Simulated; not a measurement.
# Calculated records

```
How Ca3TiS (model structure) absorbs and reflects light
1.0
     5.40234    0.00000    0.00000
     0.00000    5.40234    0.00000
     0.00000    0.00000    5.40234
Ti Ca S
1 3 1
Direct
  0.00000 0.00000 0.00000
  0.50000 0.50000 0.00000
  0.50000 0.00000 0.50000
  0.00000 0.50000 0.50000
  0.50000 0.50000 0.50000
# method: DFT, PBE, plane-wave PAW, default files, scalar-relativistic, independent-particle optical response without local fields (and 2 further levels or steps)
# program: unnamed code
# settings of one run: response mesh 6×6×6, line width 0.15 eV, carrier damping 0.05 eV, cutoff 420 eV, Fermi-Dirac occupations, smearing width 0.1 eV, geometry relaxed
# cost: 3 runs, 88 s in all on 2 threads of Arm Neoverse V2, shared host (the runs of this entry)
# notes: The structure was built from a prototype and need not be the compound’s stable phase. The program’s warnings: optics on partly filled bands. The Fermi-Dirac width of 0.1 eV acts as an electron temperature of 1200 K in the carriers’ term. In the base run ε includes the program’s bounded estimate of what the bands above those summed add. Along x the bare Drude plasma energy is 1.8 eV; Re ε first rises through zero at 2.05 eV, higher, since interband strength adds to the carriers’. Im ε is 3.8 there, so the loss peak at that energy is weak. The run has no spin polarisation; magnetic order or correlation, untested here, could change the spectrum. [rest of the remark cut]
# gap on the path: 0 eV
# main peak of the optical conductivity above 1 eV, first axis: 26.3 eV
# Drude plasma energy, first axis: 1.83 eV
```

[Logs are printed without paths, hosts, clocks, repeated set-up lines and the standing remarks that a program may print on its own settings, such as how far it seeks lower states.]

[Hosts, paths, dates, database ids (printed as entryN), source tags and the programs' standing remarks are cut or masked in the printed files.]
